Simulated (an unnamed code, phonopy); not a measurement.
# Calculated records

Some values are withheld and marked by numbers in brackets.

```
! title: Ce (Fm-3m) at temperature and pressure
! method: DFT PBE, scalar-relativistic, plane waves, PAW
! program: the unnamed code and phonopy 4.10.0
! settings of one run: cutoff 487.2 eV, 16×16×16 k-mesh, Methfessel-Paxton occupations, smearing width 0.2 eV, highest temperature 1200 K, 4×4×4 q-mesh
! cost: 8 runs, 45 min in all on 4 threads of Arm Neoverse V2, shared host (the runs of this entry)
! notes: This run has no spin polarisation, although Ce can carry a moment. The program’s warnings: thermal expansion settings. The run has no spin polarisation although the cell holds an element with an open d or f shell; a magnetic state could change the volume and the force constants.
! settings of these figures: PBE, 487.2 eV, k 16×16×16, q 4×4×4, 5 GPa
! volume expansion coefficient at 298 K: 30.85 1e-6/K
! C_P at 298 K: 26.18 J/mol-atom/K
! entropy at 298 K: 47.45 J/mol-atom/K
! isothermal bulk modulus at 298 K: [1]
! Grüneisen parameter at 298 K: 1.011
! volume at 298 K: 24.10 Å³/atom
! principal linear expansion coefficients at 298 K: 10.28, 10.28, 10.28 1e-6/K
CELL_PARAMETERS angstrom
0.00000 2.28530 2.28530
2.28530 0.00000 2.28530
2.28530 2.28530 0.00000
ATOMIC_POSITIONS crystal
Ce 0.00000 0.00000 0.00000
```

Fill in the bracketed values.

[1] isothermal bulk modulus at 298 K (Ce): 58.60 GPa. Near room temperature and at 5 GPa Ce expands by 30.9 × 10⁻⁶/K in volume by PBE, with C_P = 26.2 J/(mol K) per mole of atoms and B_T = 58.6 GPa.

[Logs are printed without paths, hosts, clocks, repeated set-up lines and the standing remarks that a program may print on its own settings, such as how far it seeks lower states.]

[Hosts, paths, dates, database ids (printed as entryN), source tags and the programs' standing remarks are cut or masked in the printed files.]

[A step with changed settings may run another functional than the one named; its input shows which.]
